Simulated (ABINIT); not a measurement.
**PtSe2 (P-3m1): G0W0 with and without spin-orbit coupling**

Aim: spinor G0W0 for PtSe2 (P-3m1) beside the scalar-relativistic result.

Calculated with ABINIT 10.8.3; PBE and many-body steps on it, plane waves.

### Step 1. The structure

It takes space group P-3m1 (No. 164, trigonal). The conventional cell has a = 3.717 Å, b = 3.717 Å, c = 5.820 Å, α = 90.00°, β = 90.00°, γ = 120.00°. Nearest to Pt lie 6 Se at 2.52 Å. Se has 3 Pt at 2.52 Å nearest. Farther neighbours and most contacts between anions are not listed.

The cell and positions are those that the Materials Project relaxed with its own functionals (PBE, PBE+U or r2SCAN), kept fixed. Spin-orbit coupling is left out unless a step names it.

### Step 2. Empty states on the mesh, 3×3×2 mesh, 103 bands

This step: ABINIT 10.8.3; DFT, PBE, plane waves, norm-conserving pseudopotentials.

The sums over transitions need many empty states on a uniform mesh; this step solves for them.

Contents of run.abi:

```
acell 3*1.0 Angstrom
rprim 
  3.717306547987 0.000000000003 0.000000000000
  -1.858653273996 3.219281904210 0.000000000000
  0.000000000000 0.000000000000 5.820074020000
ntypat 2
znucl 78 34
natom 3
typat 1 2 2
xred 
  0.000000000000 0.000000000000 0.000000000000
  0.666666666667 0.333333333333 0.774611840000
  0.333333333333 0.666666666667 0.225388160000
pp_dirpath "pseudos"
pseudos "Pt.upf, Se.upf"
ecut 48
ngkpt 3 3 2
nshiftk 1
shiftk 0 0 0
kptopt 1
chksymbreak 0
iscf -2
irdden 1
istwfk *1
nband 103
nbdbuf 8
tolwfr 1e-09
nstep 60
prtvol 0
indata_prefix "in"
outdata_prefix "out"
tmpdata_prefix "tmp"
```

Run with:

```bash
$ OMP_NUM_THREADS=1 mpirun -n 4 abinit run.abi > log
```

Numbers of over 12 decimals in the logs are rounded to 6 here.

Output:

```text
.Version 10.8.3 of ABINIT. v10.8.2 released Aug 2026.

 Symmetries : space group P-3 m 1 (#164); Bravais hP (primitive hexag.)
[... echo of the input left out ...]
== DATASET  1 ==================================================================
-   mpi_nproc: 4, omp_nthreads: 1 (-1 if OMP is not activated)

--- !DatasetInfo
iteration_state: {dtset: 1, }
dimensions: {natom: 3, nkpt: 6, mband: 103, nsppol: 1, nspinor: 1, nspden: 1, mpw: 7482, }
cutoff_energies: {ecut:  48.0, pawecutdg:  -1.0, }
[...]
1.77351    1.77707    1.77707    1.79202    1.79202    1.79639    1.79639    1.80319
   1.80320    1.81843    1.90939    1.93293    1.93293    1.95645    1.95645    1.99019
   2.00661    2.00661    2.00899    2.04306    2.06117    2.06117    2.09090
 prteigrs : prtvol=0 or 1, do not print more k-points.

== END DATASET(S) ==============================================================
================================================================================

 -outvars: echo values of variables after computation  --------
            nband         103
             nkpt           6
          spgroup         164
 [... the other variables as echoed above ...]

 Calculation completed.
```

The job ended after 82 s (4 MPI ranks of Arm Neoverse N1, shared host; peak memory 0.38 GiB).

This step gave:

- gap: 0.7429 eV
- k of the valence top: 0, 0, 0
- k of the conduction bottom: 0.3333, 0.3333, 0
- least direct gap: 2.107 eV
- k points computed: 6
- lowest point of the top converged band, above the valence top: 46.28 eV

On this mesh the gap is 0.743 eV.

The density comes from a self-consistent run that is not shown.

### Step 3. Screening, 3×3×2 mesh, 95 bands, screening to 119.7 eV

The RPA dielectric matrix is built and inverted for each q.

This step: RPA screening on PBE, plane waves, norm-conserving pseudopotentials.

Changes to run.abi since step 2:

```diff
@@ -21,10 +21,11 @@
 chksymbreak 0
-iscf -2
-irdden 1
 istwfk *1
-nband 103
-nbdbuf 8
-tolwfr 1e-09
-nstep 60
-prtvol 0
+occopt 1
+irdwfk 1
+optdriver 3
+nband 95
+ecuteps 4.4
+inclvkb 0
+awtr 1
+symchi 1
 indata_prefix "in"
```

Output:

```text
.Version 10.8.3 of ABINIT. v10.8.2 released Aug 2026.

 Symmetries : space group P-3 m 1 (#164); Bravais hP (primitive hexag.)
[... echo of the input left out ...]
== DATASET  1 ==================================================================
-   mpi_nproc: 4, omp_nthreads: 1 (-1 if OMP is not activated)

--- !DatasetInfo
iteration_state: {dtset: 1, }
dimensions: {natom: 3, nkpt: 6, mband: 95, nsppol: 1, nspinor: 1, nspden: 1, mpw: 7482, }
cutoff_energies: {ecut:  48.0, pawecutdg:  -1.0, }
electrons: {nelect:   6.60000000E+01, charge:   0.00000000E+00, occopt:   1.00000000E+00, tsmear:   1.00000000E-02, }

 SCREENING: Calculation of the susceptibility and dielectric matrices

 Based on a program developped by R.W. Godby, V. Olevano, G. Onida, and L. Reining.
 Incorporated in ABINIT by V. Olevano, G.-M. Rignanese, and M. Torrent.
.Using double precision arithmetic ; gwpc =  8

[... cell and pseudopotentials left out ...]
--------------------------------------------------------------------------------

 ==== K-mesh for the wavefunctions ====
 Number of points in the irreducible wedge :     6
[... list of points left out ...]
 Together with 12 symmetry operations and time-reversal symmetry
 yields    18 points in the full Brillouin Zone.

 ==== Q-mesh for the screening function ====
 Number of points in the irreducible wedge :     6
[... list of points left out ...]
 Together with 12 symmetry operations and time-reversal symmetry
 yields    18 points in the full Brillouin Zone.

 setmesh: FFT mesh size selected  =    25x   25x   45
          total number of points  =        28125

 vcoul_init : cutoff-mode = AUXILIARY_FUNCTION
 q-points for optical limit:   1
     1)      0.000010    0.000020    0.000030

- screening: taking advantage of time-reversal symmetry
- Maximum band index for partially occupied states nbvw = 33
- Remaining bands to be divided among processors   nbcw = 62
- Number of bands treated by each node ~15

 Number of electrons calculated from density =   66.0000; Expected =   66.0000
 average of density, n =  0.140421
 r_s =    1.1935
 omega_plasma =   36.1469 [eV]

 calculating chi0 at frequencies [eV] :
  1    0.000000E+00    0.000000E+00
  2    0.000000E+00    3.614692E+01

--------------------------------------------------------------------------------
  q-point number  1        q = ( 0.000000, 0.000000, 0.000000) [r.l.u.]
--------------------------------------------------------------------------------
[... chi0 elements left out ...]
 For q-point:  0.000010 0.000020 0.000030
  dielectric constant =  12.0140
  dielectric constant without local fields =  15.0102

  Average fulfillment of the sum rule on Im[epsilon] for q-point    1 :     34.01  [%]
[... wings left out ...]
  q-point number  2        q = ( 0.333333, 0.000000, 0.000000) [r.l.u.]
--------------------------------------------------------------------------------
[... chi0 elements left out ...]
  Average fulfillment of the sum rule on Im[epsilon] for q-point    2 :     38.03  [%]

 [... 4 further q-points ...]
```

Wall time 38 s (4 MPI ranks); peak memory 0.94 GiB; 2.5 min of CPU time.

This step gave:

```yaml
eps_infinity_with_local_fields_on_this_mesh_along_the_program_s_q_direction: 12.01
the_same_without_local_fields: 15.01
plasma_frequency: 36.15 eV
plane_waves_in_the_screening_matrix: 221
```

Local fields lower ε∞ by 20 %. On a Γ-centred mesh this coarse the value itself is usually too large, while a short band sum pulls it down.

### Step 4. Scalar-relativistic

The self-energy is evaluated for the states that the input lists, and the levels follow from it, in one-shot runs by the linearised quasiparticle equation.

This step: G0W0 on PBE, plane waves, norm-conserving pseudopotentials.

Changes to run.abi since step 3:

```diff
@@ -24,8 +24,19 @@
 irdwfk 1
-optdriver 3
+optdriver 4
 nband 95
+gwcalctyp 0
+ecutsigx 48
+symsigma 1
+nkptgw 3
+kptgw 
+  0.0000000000 0.0000000000 0.0000000000
+  0.3333333333 0.3333333333 0.0000000000
+  0.3333333333 0.0000000000 0.5000000000
+bdgw 
+  31 35
+  32 35
+  32 35
 ecuteps 4.4
-inclvkb 0
-awtr 1
-symchi 1
+irdscr 1
+ppmodel 1
 indata_prefix "in"
```

Output:

```text
.Version 10.8.3 of ABINIT. v10.8.2 released Aug 2026.

 Symmetries : space group P-3 m 1 (#164); Bravais hP (primitive hexag.)
[... echo of the input left out ...]
== DATASET  1 ==================================================================
-   mpi_nproc: 4, omp_nthreads: 1 (-1 if OMP is not activated)

--- !DatasetInfo
iteration_state: {dtset: 1, }
dimensions: {natom: 3, nkpt: 6, mband: 95, nsppol: 1, nspinor: 1, nspden: 1, mpw: 7482, }
cutoff_energies: {ecut:  48.0, pawecutdg:  -1.0, }
electrons: {nelect:   6.60000000E+01, charge:   0.00000000E+00, occopt:   1.00000000E+00, tsmear:   1.00000000E-02, }

 SIGMA: Calculation of the GW corrections

 Based on a program developped by R.W. Godby, V. Olevano, G. Onida, and L. Reining.
 Incorporated in ABINIT by V. Olevano, G.-M. Rignanese, and M. Torrent.
.Using double precision arithmetic ; gwpc =  8

[... cell and pseudopotentials left out ...]
--------------------------------------------------------------------------------

 ==== K-mesh for the wavefunctions ====
 Number of points in the irreducible wedge :     6
[... list of points left out ...]
 Together with 12 symmetry operations and time-reversal symmetry
 yields    18 points in the full Brillouin Zone.

 ==== Q-mesh for screening function ====
 Number of points in the irreducible wedge :     6
[... list of points left out ...]
 Together with 12 symmetry operations and time-reversal symmetry
 yields    18 points in the full Brillouin Zone.

 vcoul_init : cutoff-mode = AUXILIARY_FUNCTION
 q-points for optical limit:   1
     1)      0.000010    0.000020    0.000030
 setmesh: FFT mesh size selected  =    40x   40x   72
          total number of points  =       115200

 Number of electrons calculated from density =   66.0000; Expected =   66.0000
 average of density, n =  0.140421
 r_s =    1.1935
 omega_plasma =   36.1469 [eV]

 === KS Band Gaps ===
  >>>> For spin  1
   Minimum direct gap =   2.1068 [eV], located at k-point      :   0.3333  0.0000  0.5000
   Fundamental gap    =   0.7429 [eV], Top of valence bands at :   0.0000  0.0000  0.0000
                                       Bottom of conduction at :   0.3333  0.3333  0.0000
 SIGMA fundamental parameters:
 PLASMON POLE MODEL  1
 number of plane-waves for SigmaX                 7415
 number of plane-waves for SigmaC and W            221
 number of plane-waves for wavefunctions          7415
 number of bands                                    95
 number of independent spin polarizations            1
 number of spinorial components                      1
 number of k-points in IBZ                           6
 number of q-points in IBZ                           6
 number of symmetry operations                      12
 number of k-points in BZ                           18
 number of q-points in BZ                           18
 number of frequencies for dSigma/dE                 9
 frequency step for dSigma/dE [eV]                0.25
 number of omega for Sigma on real axis              0
 max omega for Sigma on real axis  [eV]           0.00
 zcut for avoiding poles [eV]                     0.10

 EPSILON^-1 parameters (SCR file):
 dimension of the eps^-1 matrix on file            221
 dimension of the eps^-1 matrix used               221
 number of plane-waves for wavefunctions          7415
 number of bands                                    95
 number of q-points in IBZ                           6
 number of frequencies                               2
 number of real frequencies                          1
 number of imag frequencies                          1

 matrix elements of self-energy operator (all in [eV])

 Perturbative Calculation

--- !SelfEnergy_ee
iteration_state: {dtset: 1, }
kpoint     : [   0.000,    0.000,    0.000, ]
spin       : 1
KS_gap     :    2.266
QP_gap     :    3.195
Delta_QP_KS:    0.929
data: !SigmaeeData |
     Band     E0 <VxcDFT>   SigX SigC(E0)      Z dSigC/dE  Sig(E)    E-E0       E
       31   6.421 -15.102 -16.685   1.685   0.804  -0.244 -15.020   0.082   6.504
       32   6.421 -15.102 -16.685   1.685   0.804  -0.244 -15.020   0.082   6.504
       33   6.958 -14.762 -15.735   1.159   0.802  -0.247 -14.613   0.149   7.107
       34   9.224 -17.563 -13.929  -2.290   0.802  -0.247 -16.485   1.078  10.302
       35   9.224 -17.563 -13.929  -2.290   0.802  -0.247 -16.485   1.078  10.302

--- !SelfEnergy_ee
iteration_state: {dtset: 1, }
kpoint     : [   0.333,    0.333,    0.000, ]
spin       : 1
KS_gap     :    2.129
QP_gap     :    2.720
Delta_QP_KS:    0.591
data: !SigmaeeData |
     Band     E0 <VxcDFT>   SigX SigC(E0)      Z dSigC/dE  Sig(E)    E-E0       E
       32   5.572 -18.084 -21.248   3.556   0.795  -0.257 -17.772   0.311   5.883
[...]
--- !SelfEnergy_ee
iteration_state: {dtset: 1, }
kpoint     : [   0.333,    0.000,    0.500, ]
spin       : 1
KS_gap     :    2.107
QP_gap     :    2.887
Delta_QP_KS:    0.780
data: !SigmaeeData |
     Band     E0 <VxcDFT>   SigX SigC(E0)      Z dSigC/dE  Sig(E)    E-E0       E
[...]
33   6.004 -15.784 -17.923   2.328   0.800  -0.251 -15.633   0.151   6.155
       34   8.111 -17.172 -13.687  -2.329   0.805  -0.242 -16.241   0.931   9.042
       35   8.791 -17.047 -13.315  -2.471   0.804  -0.244 -16.033   1.014   9.805

== END DATASET(S) ==============================================================
================================================================================

 -outvars: echo values of variables after computation  --------
           etotal      0.0000000000E+00
            nband          95
             nkpt           6
          spgroup         164
 [... the other variables as echoed above ...]

 Calculation completed.
```

It took 19 s on 4 MPI ranks; peak memory 0.98 GiB; 77 s of CPU time.

This step gave:

- G0W0 gap on the points computed: 1.496 eV
- starting gap on the mesh: 0.7429 eV
- k of the valence top: 0, 0, 0
- k of the conduction bottom: 0.3333, 0.3333, 0
- Z at the valence top: 0.802
- Z at the conduction bottom: 0.806
- least direct G0W0 gap on the computed points: 2.720 eV

The gap on the mesh goes from 0.74 eV to 1.50 eV, a correction of +0.75 eV.

### Step 5. Empty states on the mesh, 3×3×2 mesh, 208 bands

This step: DFT, PBE with spin-orbit coupling, plane waves, norm-conserving pseudopotentials.

Changes to run.abi since step 4:

```diff
@@ -16,2 +16,3 @@
 ecut 48
+nspinor 2
 ngkpt 3 3 2
@@ -21,22 +22,10 @@
 chksymbreak 0
+iscf -2
+irdden 1
 istwfk *1
-occopt 1
-irdwfk 1
-optdriver 4
-nband 95
-gwcalctyp 0
-ecutsigx 48
-symsigma 1
-nkptgw 3
-kptgw 
-  0.0000000000 0.0000000000 0.0000000000
-  0.3333333333 0.3333333333 0.0000000000
-  0.3333333333 0.0000000000 0.5000000000
-bdgw 
-  31 35
-  32 35
-  32 35
-ecuteps 4.4
-irdscr 1
-ppmodel 1
+nband 208
+nbdbuf 18
+tolwfr 1e-09
+nstep 60
+prtvol 0
 indata_prefix "in"
```

Output:

```text
.Version 10.8.3 of ABINIT. v10.8.2 released Aug 2026.

 Symmetries : space group P-3 m 1 (#164); Bravais hP (primitive hexag.)
[... echo of the input left out ...]
== DATASET  1 ==================================================================
-   mpi_nproc: 4, omp_nthreads: 1 (-1 if OMP is not activated)

--- !DatasetInfo
iteration_state: {dtset: 1, }
dimensions: {natom: 3, nkpt: 6, mband: 208, nsppol: 1, nspinor: 2, nspden: 1, mpw: 7482, }
cutoff_energies: {ecut:  48.0, pawecutdg:  -1.0, }
[...]
2.00145    2.00145    2.00917    2.00917    2.01068    2.01068    2.04341    2.04341
   2.06088    2.06088    2.06110    2.06110    2.09105    2.09120    2.12425    2.12750
 prteigrs : prtvol=0 or 1, do not print more k-points.

== END DATASET(S) ==============================================================
================================================================================

 -outvars: echo values of variables after computation  --------
            nband         208
             nkpt           6
          spgroup         164
 [... the other variables as echoed above ...]

 Calculation completed.
```

It took 9.5 min on 4 MPI ranks; peak memory 0.63 GiB.

Numbers from this step:

```
gap                                                           : 0.6718 eV
k of the valence top                                          : 0, 0, 0
k of the conduction bottom                                    : 0.3333, 0.3333, 0
least direct gap                                              : 2.018 eV
k points computed                                             : 6
lowest point of the top converged band, above the valence top : 46.24 eV
```

On this mesh the gap is 0.672 eV.

The density comes from a self-consistent run that is not shown, made with spin-orbit coupling and fully relativistic files.

### Step 6. Screening, 3×3×2 mesh, 190 bands, screening to 119.7 eV

This step: RPA screening on PBE with spin-orbit coupling, plane waves, norm-conserving pseudopotentials.

Changes to run.abi since step 5:

```diff
@@ -22,10 +22,11 @@
 chksymbreak 0
-iscf -2
-irdden 1
 istwfk *1
-nband 208
-nbdbuf 18
-tolwfr 1e-09
-nstep 60
-prtvol 0
+occopt 1
+irdwfk 1
+optdriver 3
+nband 190
+ecuteps 4.4
+inclvkb 0
+awtr 1
+symchi 1
 indata_prefix "in"
```

Output:

```text
.Version 10.8.3 of ABINIT. v10.8.2 released Aug 2026.

 Symmetries : space group P-3 m 1 (#164); Bravais hP (primitive hexag.)
[... echo of the input left out ...]
== DATASET  1 ==================================================================
-   mpi_nproc: 4, omp_nthreads: 1 (-1 if OMP is not activated)

--- !DatasetInfo
iteration_state: {dtset: 1, }
dimensions: {natom: 3, nkpt: 6, mband: 190, nsppol: 1, nspinor: 2, nspden: 1, mpw: 7482, }
cutoff_energies: {ecut:  48.0, pawecutdg:  -1.0, }
electrons: {nelect:   6.60000000E+01, charge:   0.00000000E+00, occopt:   1.00000000E+00, tsmear:   1.00000000E-02, }

 SCREENING: Calculation of the susceptibility and dielectric matrices

 Based on a program developped by R.W. Godby, V. Olevano, G. Onida, and L. Reining.
 Incorporated in ABINIT by V. Olevano, G.-M. Rignanese, and M. Torrent.
.Using double precision arithmetic ; gwpc =  8

[... cell and pseudopotentials left out ...]
--------------------------------------------------------------------------------

 ==== K-mesh for the wavefunctions ====
 Number of points in the irreducible wedge :     6
[... list of points left out ...]
 Together with 12 symmetry operations and time-reversal symmetry
 yields    18 points in the full Brillouin Zone.

 ==== Q-mesh for the screening function ====
 Number of points in the irreducible wedge :     6
[... list of points left out ...]
 Together with 12 symmetry operations and time-reversal symmetry
 yields    18 points in the full Brillouin Zone.

 setmesh: FFT mesh size selected  =    25x   25x   45
          total number of points  =        28125

 vcoul_init : cutoff-mode = AUXILIARY_FUNCTION
 q-points for optical limit:   1
     1)      0.000010    0.000020    0.000030

- screening: taking advantage of time-reversal symmetry
- Maximum band index for partially occupied states nbvw = 66
- Remaining bands to be divided among processors   nbcw = 124
- Number of bands treated by each node ~31

 Number of electrons calculated from density =   66.0000; Expected =   66.0000
 average of density, n =  0.140421
 r_s =    1.1935
 omega_plasma =   36.1469 [eV]

 calculating chi0 at frequencies [eV] :
  1    0.000000E+00    0.000000E+00
  2    0.000000E+00    3.614692E+01

--------------------------------------------------------------------------------
  q-point number  1        q = ( 0.000000, 0.000000, 0.000000) [r.l.u.]
--------------------------------------------------------------------------------
[... chi0 elements left out ...]
 For q-point:  0.000010 0.000020 0.000030
  dielectric constant =  11.9941
  dielectric constant without local fields =  14.8844

  Average fulfillment of the sum rule on Im[epsilon] for q-point    1 :     34.04  [%]
[... wings left out ...]
  q-point number  2        q = ( 0.333333, 0.000000, 0.000000) [r.l.u.]
--------------------------------------------------------------------------------
[... chi0 elements left out ...]
  Average fulfillment of the sum rule on Im[epsilon] for q-point    2 :     38.07  [%]

 [... 4 further q-points ...]
```

Run time: 5.3 min. Hardware: 4 MPI ranks; peak memory 2.8 GiB.

This step gave:

```yaml
eps_infinity_with_local_fields_on_this_mesh_along_the_program_s_q_direction: 11.99
the_same_without_local_fields: 14.88
plasma_frequency: 36.15 eV
plane_waves_in_the_screening_matrix: 221
```

(Continued in part 2 of 2.)

[Paths, hosts, dates, memory and timing lines, banners, echoed tables and standing remarks are left out of the program output.]

[Logs are printed without paths, hosts, clocks, repeated set-up lines and the standing remarks that a program may print on its own settings, such as how far it seeks lower states.]

[Runs of the session that timed out or met a known fault of the program may be left out.]

[Hosts, paths, dates, database ids (printed as entryN), source tags and the programs' standing remarks are cut or masked in the printed files.]

[G0W0 gaps are taken among the corrected bands and points alone; a level outside them can change the order at an edge.]

[Where the unnamed code stands beside ABINIT at settings called matched, ABINIT's density can come from a denser mesh and the files from another edition; pairs whose starting gaps differed by over 0.03 eV were left out, so agreement reads better than it is.]
